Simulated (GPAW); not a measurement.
Planning a run of GPAW 26.7.0 on KCl (Pm-3m). The input:

```python
import json
import numpy as np
from gpaw.mpi import world
from gpaw.response.g0w0 import G0W0

gw = G0W0('full.gpw',
    filename='gw',
    kpts=[0, 7],
    bands=(6, 10),
    ecut=100,
    nbands=128,
    integrate_gamma='WS',
    ppa=True)
gw.calculate()
res = {mode: {k: v for k, v in r.items() if k != 'sigma_eskwn'}
       for mode, r in gw.all_results.items()}

if world.rank == 0:
    with open('result.json', 'w') as f:
        json.dump(res, f, default=lambda x: x.tolist())
```

```sh
mpirun -n 4 gpaw python run.py
```

The stored states that it reads are on a 4×4×4 mesh. The structure is cubic, space group Pm-3m (No. 221). The conventional cell has a = 3.839 Å, b = 3.839 Å, c = 3.839 Å, α = 90.00°, β = 90.00°, γ = 90.00°. K has 8 Cl at 3.32 Å nearest. Cl has 8 K at 3.32 Å nearest. Farther neighbours and most contacts between anions are not listed.

Q: How long will it take on 4 MPI ranks of Arm Neoverse V1, shared host, and how much memory?

It took 22 s; on shared hardware allow 11 s to 44 s. Peak host memory was 1.0 GiB.

The screening grows as filled bands × empty bands × pairs of k points, times the square of the screening basis for the matrix.

[Paths, hosts, dates, memory and timing lines, banners, echoed tables and standing remarks are left out of the program output.]

[Logs are printed without paths, hosts, clocks, repeated set-up lines and the standing remarks that a program may print on its own settings, such as how far it seeks lower states.]

[Runs of the session that timed out or met a known fault of the program may be left out.]

[Hosts, paths, dates, database ids (printed as entryN), source tags and the programs' standing remarks are cut or masked in the printed files.]
